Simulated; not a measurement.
# Angle-resolved view of monolayer AsP, part 2 of 4

Wanted: the bands by layer, the work function or ionisation potential, and valence spectra of monolayer AsP.

DFT, PBEsol, plane-wave PAW, default files, scalar-relativistic (the session's first sound run).

So far, work function, upper face (eV): step 3 (relaxing the atoms) 4.12.

## 4. Bands by layer

The main run: bands along the zone's path, the projected DOS and the planar potential.

The input, input.yaml:

```yaml
crystal:
  lattice:
    - [3.5196375436, 0.0, 0.0]
    - [0.0, 4.1337274079, 0.0]
    - [0.0, 0.0, 17.3861444872]
  atoms:
    - { symbol: As, position: [0.0, 0.3812974258, 0.5700008136] }
    - { symbol: P, position: [0.5, -0.0007504212, 0.56208692] }
    - { symbol: P, position: [0.5, 0.9036554827, 0.43791308] }
    - { symbol: As, position: [0.0, 0.5216076357, 0.4299991864] }
kpoints:
  mp_grid: { grid: [8, 6, 1] }
scf:
  occupations: { method: fermi_dirac, width: 0.02 }
  n_extra_bands: 8
hamiltonian:
  xc: pbesol
  pseudopotentials: { kind: paw }
output:
  forces: true
  write_potential: true
  volumetric_format: []
  efg: { contact_densities: true }
  dos:
    projected: true
    de: 0.05
    e_range: [-30, 12]
    method: { smearing: { sigma: 0.12, scheme: gaussian } }
  eigenstates:
    kpoints:
      - [0.5, 0.0, 0.0]
      - [0.45833333, 0.0, 0.0]
      - [0.41666667, 0.0, 0.0]
      - [0.375, 0.0, 0.0]
      - [0.33333333, 0.0, 0.0]
      - [0.29166667, 0.0, 0.0]
      # [... 40 more points ...]
      - [0.5, 0.08333333, 0.0]
      - [0.5, 0.04166667, 0.0]
    e_range: [-8.0, 6.0]
    unfold:
      supercell_matrix: [[1, 0, 0], [0, 1, 0], [0, 0, 1]]
      layers:
        axis: 3
        edges: [0.20131, 0.402619, 0.416999, 0.583001, 0.597381, 0.79869]
```

Launch:

```
$ dft run input.yaml --threads 2 --pin off --max-ram 4096MiB --backend cpu --events-out ev --progress --plain --runs-dir out
```

Numbers of over 12 decimals in the logs are rounded to 6 here.

Log:

```text
[...]
Crystal: 4 atoms, lattice volume = 252.955 Å³
Basis set: ecut = 420 eV, 4897 PW (Γ), exchange–correlation on 48×60×240 points (8 copies of the dense FFT grid, shifted against one another)
Bands: 28, of which v1, the nominal top of the filled ones, is band 20 counted from 1 (19 counted from 0)
Symmetry: 4 space group operations
[...]
k-points: 20 of 48
[...]
SCF iter   1: F=—  HF=-11105.646750 eV  |F-HF|=—  |Δ(HF+E_count)|=         —  Δρ=2.22e-3  dr2=1.95e-2  ethr=1.77e-3  ⟨swp⟩=9.1  Hψ=3239  notcnv=0  defer=1
[...]
SCF iter   6: F=-11105.643302 eV  HF=-11105.643302 eV  |F-HF|=1.15e-7  |Δ(HF+E_count)|=   5.50e-8  Δρ=5.93e-6  dr2=7.44e-8  ethr=2.50e-10  ⟨swp⟩=18.1  Hψ=5322  notcnv=0
SCF 1 converged in 6 iterations: F = -11105.643302 eV  dr2 = 7.44e-8
[...]
NSCF: frozen V_eff on 48 k-points
WARN: The input density's exchange-correlation potential varies sharply where the density is thin. Do not read a vacuum level from v_tot or v_xc, or from such a field of the output density. On a cell that repeats whose density bears no net charge and no dipole along the vacuum's axis use v_es (v_loc + v_h of the components); under efield.dipole_correction with no amplitude use v_es + v_field, which holds any external [...]
SCF converged after 6 iterations
Free energy (F): -11105.643302 eV
[...]
Internal energy: -11105.641957 eV  (E = F + TS)
E sigma→0 (E₀):  -11105.642629 eV
Entropy (-TS):   -0.001345 eV (-0.336 meV/atom)
Fermi energy:    0.164188 eV
[...]
--- Forces (eV/Å), atoms counted from 1 ---
  atom   1  As     0.00000000    -0.00191102     0.01272280
  atom   2  P      0.00000000    -0.00394387     0.01155545
  atom   3  P      0.00000000     0.00394387    -0.01155545
  atom   4  As     0.00000000     0.00191102    -0.01272280
  max |Σ_I F_I| component: 2.17e-19 eV/Å
--- PAW observables at the nuclei: V_zz in 10²¹ V/m², potentials from the cell's mean, atoms counted from 1 ---
  atom   1  As V_zz =   -12.406267   η = 0.1944   by run symmetry: allowed
            electrostatic potential = -4504.446000 V   contact ρ = 235076.718196 e/Å³
  atom   2  P  V_zz =    -6.146351   η = 0.0974   by run symmetry: allowed
            electrostatic potential = -1484.936269 V   contact ρ = 15969.264654 e/Å³
  atom   3  P  V_zz =    -6.146351   η = 0.0974   by run symmetry: allowed
            electrostatic potential = -1484.936269 V   contact ρ = 15969.264654 e/Å³
  atom   4  As V_zz =   -12.406267   η = 0.1944   by run symmetry: allowed
            electrostatic potential = -4504.446000 V   contact ρ = 235076.718196 e/Å³
--- Band table (eV; the first three rows and the last of 20) ---
  k-point 0: bands = [... 16 lower, -3.9163, -2.4243, -1.9819, -0.1955, 0.0827, 1.3255, 2.4724, 3.4903, ... 4 higher]
  k-point 1: bands = [... 16 lower, -3.7387, -1.9400, -1.3811, -1.0375, 0.6243, 1.6701, 2.1737, 2.8013, ... 4 higher]
  k-point 2: bands = [... 16 lower, -2.6400, -2.0501, -1.9933, 0.1646, 0.8808, 1.3506, 1.9904, 2.5687, ... 4 higher]
  k-point 19: bands = [... 16 lower, -5.1655, -4.8478, -2.3017, -2.0025, 1.9816, 2.4996, 4.4963, 4.6773, ... 4 higher]
```

Wall time 10 s (2 threads of Arm Neoverse V2, shared host); peak memory 0.55 GiB; 20 s of CPU time.

Numbers from this step:

* free energy: -11105.6433 eV
* energy at zero smearing: -11105.6426 eV
* smearing term TS: 0.001345 eV
* Fermi energy: 0.1642 eV
* zero of energy: Fermi level
* share of occupied states in no projected shell: 0.0127 of the occupied states in the window
* DOS at the Fermi level: 0.6999 states/eV/cell
* work function, upper face: 4.096 eV
* work function, lower face: 4.096 eV

A(k,E), total over k along the path and E. Zero: Fermi level.

Ten even steps from '0' (0.0 eV⁻¹) to '9' (4.8 eV⁻¹), each cell a mean:
```
001544222365310002202454242000
002154444345300023044113303000
020331355101230040420000321200
302225411210245634532100133533
324112123345335545333333464453
162221200242355443000222114032
944310032103423330000000001418
233321000231220000000000000253
000002343101230000000000000000
000013223102002440000000000000
000220000240002214000000000000
233100001333130001300000001332
346555545322533100355555565333
620000010001343401210000000026
231000000024323463220000002542
124300233440013343232000034121
321355212201220013003312520323
012211454332000002200354114200
000024432000000000310133551000
000011001200000000045543100000
000110000020000000000000000000
000200000002000000000000000000
```
Columns: k along the path (Å⁻¹) from 0 to 3.31 (not evenly spaced); rows upwards: E (eV) from -7.7 to 4.72.

A(k,E), top over k along the path and E. Zero: Fermi level.

Ten even steps from '_' (0.00 eV⁻¹) to '@' (0.70 eV⁻¹), each cell a mean:
```
____::@@##**--::::++%%@@**::______::....--**%%++--++..______
__..==..**########****##++______..::__==++::..--::__::______
__==__::::..--++++::__..::++....==..--..________::::..::____
++....::..--::____..____..==%%@@++##**++==..__....--++##****
++::--____..__..::::::--::::==++**++==++++++++**##%%++**##**
..##--....__..____..::..::++++==----..__..--====::..--__::::
##--++--______....____--++------::____________________::..**
..::::==++::____..==++--::::__________________________..--::
________..==##%%++..__..::::________________________________
________::++==--++::__::____::::--__________________________
____..==--________--++______..____--________________________
------..__________--====....______..--______....____..------
::==++========--==::..::==::..______--##%%%%%%%%@@%%##==--::
**--__________..________--++::::....--....______________--**
....________________........++++##++--::____________::++--..
....::..____..........____..======------::________----......
::::__::::::..__....__::==--______..____::::__..--::__..::::
__..::--::..--========--__________....____::==--..__::..____
________::++++==--__________________..______::::::::________
________....____..::__________________::----::::____________
________..__________::______________________________________
______..______________..____________________________________
```
Columns: k along the path (Å⁻¹) from 0 to 3.31 (not evenly spaced); rows upwards: E (eV) from -7.7 to 4.72.

A(k,E), middle over k along the path and E. Zero: Fermi level.

Values in eV⁻¹, 12 rows by 16 columns, each cell a mean:
```
0.03 0.37 0.60 0.19 0.16 0.65 0.47 0.04 0.10 0.72 0.76 0.93 1.07 0.78 0.26 0.02
0.38 0.65 1.03 0.85 0.76 0.31 0.62 0.55 0.87 0.92 0.82 0.09 0.12 0.97 0.96 0.34
0.66 0.81 0.76 0.87 0.67 1.23 1.26 1.65 1.19 1.14 0.56 0.75 0.77 1.15 0.96 0.88
1.85 1.07 0.48 0.42 0.71 0.76 1.02 0.91 1.03 0.22 0.03 0.06 0.06 0.07 1.10 1.59
0.36 0.45 0.35 0.54 0.50 0.28 0.52 0.50 0.21 0.04 0.02 0.01 0.02 0.02 0.12 0.45
0.07 0.22 0.38 0.23 0.29 0.55 0.20 0.61 1.17 0.55 0.02 0.02 0.02 0.02 0.05 0.07
0.93 1.21 0.86 0.86 0.96 0.98 1.07 0.99 0.17 0.61 0.67 0.58 0.62 0.71 0.86 0.92
1.40 0.26 0.31 0.35 0.24 0.23 1.13 1.16 1.25 0.44 0.45 0.18 0.14 0.13 0.50 1.32
0.80 1.26 0.95 0.77 0.86 1.23 0.38 0.45 0.83 0.76 0.77 0.29 0.13 0.87 0.92 0.83
0.45 0.58 0.88 1.20 1.05 0.45 0.32 0.05 0.04 0.86 0.18 0.94 1.12 0.76 1.09 0.45
0.02 0.04 0.43 0.43 0.46 0.23 0.02 0.01 0.01 0.23 1.22 1.25 1.26 0.82 0.06 0.02
0.01 0.19 0.17 0.02 0.02 0.33 0.14 0.01 0.01 0.01 0.05 0.06 0.04 0.03 0.01 0.01
```
Columns: k along the path (Å⁻¹) from 0 to 3.31 (not evenly spaced); rows upwards: E (eV) from -7.7 to 4.72.

Peaks of A(k,E) at the labelled points: for each region the eleven nearest the zero at most, each over 6 % of that point's highest, and the highest may be left out; weight and spread sum the levels within three half widths or 0.3 eV, so near peaks share levels. Peaks of the spectral function, the first 40 of 119 rows:

| point | weight on | E (eV) | A (1/eV) | weight near the peak | rms spread of levels (eV) |
| --- | --- | --- | --- | --- | --- |
| X | total | -4.66 | 4.023 | 1 | 0 |
| X | total | -3.72 | 4.111 | 1 | 0 |
| X | total | -3.04 | 4.854 | 2 | 0.091 |
| X | total | -2.86 | 5.005 | 3 | 0.187 |
| X | total | -2.6 | 4.488 | 2 | 0.136 |
| X | total | -1.96 | 4.115 | 1 | 0 |
| X | total | 0.94 | 10.96 | 4 | 0.071 |
| X | total | 2.2 | 4.079 | 1 | 0 |
| X | total | 2.76 | 4.037 | 1 | 0 |
| X | top | -4.66 | 0.484 | 0.12 | 0 |
| X | top | -3.72 | 0.392 | 0.094 | 0 |
| X | top | -2.86 | 0.901 | 0.367 | 0.154 |
| X | top | -2.6 | 0.477 | 0.305 | 0.127 |
| X | top | -1.96 | 0.64 | 0.157 | 0 |
| X | top | 0.94 | 1.114 | 0.426 | 0.073 |
| X | top | 2.2 | 1.095 | 0.272 | 0 |
| X | top | 2.76 | 1.069 | 0.266 | 0 |
| X | middle | -4.66 | 2.588 | 0.643 | 0 |
| X | middle | -3.72 | 2.933 | 0.716 | 0 |
| X | middle | -3.04 | 3.544 | 1.267 | 0.089 |
| X | middle | -2.86 | 2.718 | 1.951 | 0.196 |
| X | middle | -2.6 | 3.009 | 1.178 | 0.134 |
| X | middle | -1.96 | 2.25 | 0.543 | 0 |
| X | middle | 0.92 | 7.264 | 2.595 | 0.07 |
| X | middle | 2.2 | 1.74 | 0.423 | 0 |
| X | middle | 2.76 | 1.688 | 0.416 | 0 |
| Γ | total | -4.08 | 4.064 | 1 | 0 |
| Γ | total | -2.58 | 4.102 | 1 | 0 |
| Γ | total | -2.14 | 4.114 | 1 | 0 |
| Γ | total | -0.36 | 4.321 | 2 | 0.139 |
| Γ | total | -0.08 | 4.321 | 2 | 0.139 |
| Γ | total | 1.16 | 4.047 | 1 | 0 |
| Γ | total | 2.3 | 4.024 | 1 | 0 |
| Γ | total | 3.32 | 4.418 | 2 | 0.123 |
| Γ | total | 3.58 | 4.454 | 2 | 0.123 |
| Γ | total | 4.06 | 4.146 | 1 | 0 |
| Γ | top | -4.08 | 0.215 | 0.051 | 0 |
| Γ | top | -2.58 | 0.544 | 0.134 | 0 |
| Γ | top | -2.14 | 0.37 | 0.088 | 0 |
| Γ | top | -0.36 | 1.031 | 0.519 | 0.139 |

The DOS has structure finer than the step of the table below, so its rows give means over 1 eV, whole bins alone (the curve runs from -17.2 to 4.47 eV). Peaks (eV: height): total -2.4: 4.37, 1.6: 3.74, 2.1: 3.63, 3.8: 5.13; P 3p -5.0: 1.48, -4.7: 1.58, -2.4: 1.92, 3.8: 1.67; As 4p -2.4: 1.93, 1.6: 1.70, 2.1: 2.02, 3.8: 1.39; As 4s -12.6: 1.18, -12.1: 0.896, -10.4: 1.35, -9.8: 0.787; P 3s -14.6: 0.562, -12.7: 0.879, -9.6: 0.671, -8.2: 0.627.

Table of DOS by E, zero at the Fermi level; means over each step; values in states/eV/cell:

| E (eV) | total | P 3p | As 4p | As 4s | P 3s |
| --- | --- | --- | --- | --- | --- |
| -16 | 0.0139 | 7.6e-4 | 8.1e-4 | 0.00626 | 0.00604 |
| -15 | 0.762 | 0.0767 | 0.0812 | 0.306 | 0.297 |
| -14 | 0.777 | 0.106 | 0.105 | 0.286 | 0.278 |
| -13 | 1.48 | 0.190 | 0.155 | 0.620 | 0.514 |
| -12 | 0.949 | 0.119 | 0.0908 | 0.435 | 0.300 |
| -11 | 0.390 | 0.0693 | 0.0434 | 0.192 | 0.0826 |
| -10 | 1.71 | 0.329 | 0.188 | 0.749 | 0.429 |
| -9 | 0.823 | 0.104 | 0.172 | 0.153 | 0.387 |
| -8 | 0.478 | 0.0750 | 0.107 | 0.106 | 0.186 |
| -7 | 0.599 | 0.141 | 0.149 | 0.129 | 0.174 |
| -6 | 1.38 | 0.630 | 0.561 | 0.0768 | 0.0887 |
| -5 | 2.43 | 1.18 | 0.992 | 0.116 | 0.110 |
| -4 | 1.94 | 0.971 | 0.783 | 0.0706 | 0.0799 |
| -3 | 2.35 | 0.949 | 1.17 | 0.0916 | 0.0873 |
| -2 | 2.32 | 0.980 | 1.03 | 0.134 | 0.128 |
| -1 | 1.45 | 0.637 | 0.580 | 0.0729 | 0.120 |
| 0 | 0.456 | 0.169 | 0.215 | 0.0234 | 0.0286 |
| 1 | 2.13 | 0.752 | 0.925 | 0.113 | 0.141 |
| 2 | 3.16 | 0.956 | 1.51 | 0.121 | 0.171 |
| 3 | 2.20 | 0.974 | 0.771 | 0.0394 | 0.103 |

Sums over each group's atoms; a table of it gives point samples, which can step over narrow peaks. DOS of the group against E, zero at the Fermi level; 7 of 8 lines; values in states/eV:

| E (eV) | layer 1: P 3p | layer 2: P 3p | layer 1: As 4p | layer 2: As 4p | layer 1: As 4s | layer 2: As 4s | layer 1: P 3s |
| --- | --- | --- | --- | --- | --- | --- | --- |
| -16 | 0 | 0 | 0 | 0 | 0 | 0 | 0 |
| -15 | 0.0234 | 0.0234 | 0.0249 | 0.0249 | 0.106 | 0.106 | 0.102 |
| -14 | 0.0697 | 0.0697 | 0.0805 | 0.0805 | 0.180 | 0.180 | 0.211 |
| -13 | 0.0823 | 0.0823 | 0.0660 | 0.0660 | 0.251 | 0.251 | 0.199 |
| -12 | 0.0471 | 0.0471 | 0.0364 | 0.0364 | 0.189 | 0.189 | 0.123 |
| -11 | 0.0487 | 0.0487 | 0.0343 | 0.0343 | 0.127 | 0.127 | 0.0638 |
| -10 | 0.143 | 0.143 | 0.0607 | 0.0607 | 0.327 | 0.327 | 0.125 |
| -9 | 0.0460 | 0.0460 | 0.101 | 0.101 | 0.0530 | 0.0530 | 0.209 |
| -8 | 0.0305 | 0.0305 | 0.0440 | 0.0440 | 0.0425 | 0.0425 | 0.0755 |
| -7 | 0.0302 | 0.0302 | 0.0350 | 0.0350 | 0.0534 | 0.0534 | 0.0690 |
| -6 | 0.276 | 0.276 | 0.226 | 0.226 | 0.0226 | 0.0226 | 0.0396 |
| -5 | 0.667 | 0.667 | 0.556 | 0.556 | 0.0548 | 0.0548 | 0.0544 |
| -4 | 0.424 | 0.424 | 0.306 | 0.306 | 0.0342 | 0.0342 | 0.0306 |
| -3 | 0.447 | 0.447 | 0.416 | 0.416 | 0.0297 | 0.0297 | 0.0311 |
| -2 | 0.427 | 0.427 | 0.387 | 0.387 | 0.0504 | 0.0504 | 0.0651 |
| -1 | 0.378 | 0.378 | 0.284 | 0.284 | 0.0316 | 0.0316 | 0.0732 |
| 0 | 0.114 | 0.114 | 0.145 | 0.145 | 0.0163 | 0.0163 | 0.0233 |
| 1 | 0.401 | 0.401 | 0.464 | 0.464 | 0.0557 | 0.0557 | 0.0779 |
| 2 | 0.424 | 0.424 | 0.938 | 0.938 | 0.0672 | 0.0672 | 0.0805 |
| 3 | 0.310 | 0.310 | 0.238 | 0.238 | 0.0151 | 0.0151 | 0.0240 |
| 4 | 0.261 | 0.261 | 0.252 | 0.252 | 0.0163 | 0.0163 | 0.0300 |

This run's widths, added to any smearing of the DOS itself: Gaussian 0.6 eV, Lorentzian 0.05 eV. The intensity by binding energy, zero at the Fermi level; values in % of the maximum within 13 eV:

| binding energy (eV) | 21.2 eV | 150 eV | 1486.7 eV | 5414.7 eV |
| --- | --- | --- | --- | --- |
| -1 | 0.262 | 0.309 | 0.281 | 0.180 |
| 0 | 5.88 | 6.20 | 5.96 | 3.72 |
| 1 | 40.2 | 50.1 | 42.1 | 25.8 |
| 2 | 66.1 | 72.2 | 65.6 | 41.0 |
| 3 | 72.2 | 71.5 | 65.3 | 38.4 |
| 4 | 53.9 | 65.7 | 50.0 | 28.8 |
| 5 | 74.0 | 88.2 | 70.9 | 42.4 |
| 6 | 39.9 | 48.6 | 40.9 | 25.3 |
| 7 | 9.97 | 22.1 | 25.9 | 22.0 |
| 8 | 8.51 | 21.6 | 26.8 | 22.8 |
| 9 | 12.6 | 34.8 | 42.8 | 35.1 |
| 10 | 15.3 | 63.0 | 83.5 | 85.0 |
| 11 | 3.47 | 17.7 | 24.5 | 25.3 |
| 12 | - | 39.0 | 54.9 | 55.9 |
| 13 | - | 56.7 | 77.4 | 76.6 |
| 14 | - | 35.5 | 47.3 | 44.9 |
| 15 | - | 28.3 | 39.1 | 38.2 |
| 16 | - | 1.19 | 1.66 | 1.63 |
| 17 | - | 0.178 | 0.234 | 0.223 |

Maxima picked by a test of local sharpness, so broad peaks and shoulders can be missing; peaks within 0.45 eV of a curve's cut are left out. Valence peaks, by row:

| photon energy (eV) | binding energy (eV) | height (% of the maximum within 13 eV) | main shell | its share (%) |
| --- | --- | --- | --- | --- |
| 21.2 | 10.05 | 15.35 | As 4p | 57.55 |
| 21.2 | 4.9 | 75.07 | As 4p | 72.81 |
| 21.2 | 2.45 | 100 | As 4p | 79.54 |
| 21.2 | 1.4 | 49.77 | As 4p | 72.2 |
| 150 | 14.65 | 32.91 | P 3s | 49.02 |
| 150 | 13.8 | 38.34 | P 3s | 46.86 |
| 150 | 12.65 | 72.31 | P 3s | 44.48 |
| 150 | 10.15 | 65.41 | As 4s | 41.13 |
| 150 | 8.8 | 35.66 | P 3s | 59.57 |
| 150 | 4.95 | 88.98 | P 3p | 70.31 |
| 150 | 3.6 | 70.57 | P 3p | 69.17 |
| 150 | 2.45 | 100 | P 3p | 62.66 |
| 150 | 1.4 | 63.42 | P 3p | 66.31 |
| 1487 | 14.65 | 44.79 | As 4s | 49.23 |
| 1487 | 13.8 | 51.04 | As 4s | 48.44 |
| 1487 | 12.65 | 100 | As 4s | 55.2 |
| 1487 | 10.2 | 88.43 | As 4s | 64.92 |
| 1487 | 8.75 | 44.33 | P 3s | 51.85 |
| 1487 | 5 | 71.1 | As 4p | 58.06 |
| 1487 | 3.45 | 60.1 | As 4p | 65.16 |
| 1487 | 2.45 | 95.61 | As 4p | 63.47 |
| 1487 | 1.4 | 52.32 | As 4p | 52.4 |
| 5415 | 14.65 | 43.24 | As 4s | 64.61 |
| 5415 | 13.8 | 48.82 | As 4s | 64.16 |
| 5415 | 12.65 | 100 | As 4s | 69.95 |
| 5415 | 10.2 | 92.25 | As 4s | 78.85 |
| 5415 | 8.7 | 37.16 | P 3s | 43.98 |
| 5415 | 6.75 | 23.5 | As 4s | 45.47 |
| 5415 | 5.05 | 42.55 | As 4p | 54.77 |
| 5415 | 3.45 | 35.04 | As 4p | 63.99 |
| 5415 | 2.45 | 59.11 | As 4p | 58.79 |
| 5415 | 1.4 | 32.8 | As 4p | 47.87 |

From the Fermi level. Planar mean, electrostatic potential against z:

z (Å), planar mean, electrostatic potential (eV) and a bar from the least value:
```
        0        4.1 ##############################
        1        4.1 ##############################
        2        4.1 ##############################
        3        4.1 ##############################
        4        4.1 ##############################
        5        4.1 ##############################
        6        3.4 ############################
        7       -5.4 #########
        8       -8.8 ##
        9       -2.2 ################
       10       -9.5 
       11        2.0 #########################
       12        4.0 ##############################
       13        4.1 ##############################
       14        4.1 ##############################
       15        4.1 ##############################
       16        4.1 ##############################
       17        4.1 ##############################
```

The intensity has structure finer than the step of the table below, so its rows give means over 1 eV, whole bins alone (the curve runs from -17.2 to 1.38 eV). Peaks (eV: height): As K-beta valence -2.8: 100.0; As K-beta valence, E along x -4.6: 84.7; As K-beta valence, E along y -3.2: 94.0; As K-beta valence, E along z -2.6: 131; As L3-N1 -12.6: 100.0, -10.2: 95.9.

Shapes are the site's partial DOS without matrix elements, which overweights lines from ligand s bands. Table of intensity by emission energy less the core level's binding energy, zero at the Fermi level; means over each step; 7 of 10 lines; values in % of the unpolarised maximum:

| emission energy less the core level's binding energy (eV) | As K-beta valence | As K-beta valence, E along x | As K-beta valence, E along y | As K-beta valence, E along z | As L3-N1 | P K-beta | P K-beta, E along x |
| --- | --- | --- | --- | --- | --- | --- | --- |
| -16 | 5.38 | 5.49 | 5.67 | 4.97 | 14.9 | 1.59 | 1.34 |
| -15 | 9.07 | 9.48 | 9.83 | 7.89 | 41.7 | 6.27 | 5.38 |
| -14 | 12.6 | 14.2 | 13.8 | 9.91 | 58.0 | 10.3 | 10.2 |
| -13 | 14.9 | 17.8 | 15.3 | 11.5 | 86.7 | 15.1 | 14.4 |
| -12 | 15.0 | 18.9 | 14.3 | 11.9 | 78.1 | 12.3 | 15.8 |
| -11 | 16.0 | 19.8 | 15.8 | 12.6 | 64.5 | 11.7 | 18.0 |
| -10 | 20.2 | 24.4 | 21.4 | 15.0 | 84.3 | 22.7 | 19.9 |
| -9 | 24.0 | 28.9 | 26.8 | 16.3 | 43.0 | 13.3 | 8.92 |
| -8 | 27.5 | 30.8 | 32.0 | 19.8 | 27.9 | 11.3 | 8.44 |
| -7 | 38.7 | 42.9 | 44.0 | 29.1 | 22.1 | 20.1 | 22.2 |
| -6 | 61.0 | 67.1 | 66.3 | 49.6 | 19.0 | 55.5 | 63.9 |
| -5 | 81.7 | 82.8 | 85.9 | 76.4 | 19.5 | 91.5 | 82.5 |
| -4 | 91.1 | 83.4 | 93.3 | 96.6 | 16.1 | 85.4 | 93.2 |
| -3 | 98.6 | 78.8 | 93.4 | 123 | 18.6 | 86.2 | 90.8 |
| -2 | 87.8 | 64.2 | 79.9 | 119 | 20.3 | 81.6 | 68.8 |
| -1 | 58.9 | 39.8 | 52.6 | 84.1 | 12.3 | 51.3 | 25.0 |
| 0 | 32.1 | 21.1 | 28.2 | 46.5 | 4.63 | 12.9 | 5.63 |

(Continued in part 3 of 4.)

[Logs are printed without paths, hosts, clocks, repeated set-up lines and the standing remarks that a program may print on its own settings, such as how far it seeks lower states.]

[Hosts, paths, dates, database ids (printed as entryN), source tags and the programs' standing remarks are cut or masked in the printed files.]

[Maps of the electrostatic potential energy from the program leave out the sawtooth potential of an applied field or a dipole correction, so their vacuum need not be flat; work functions include it.]
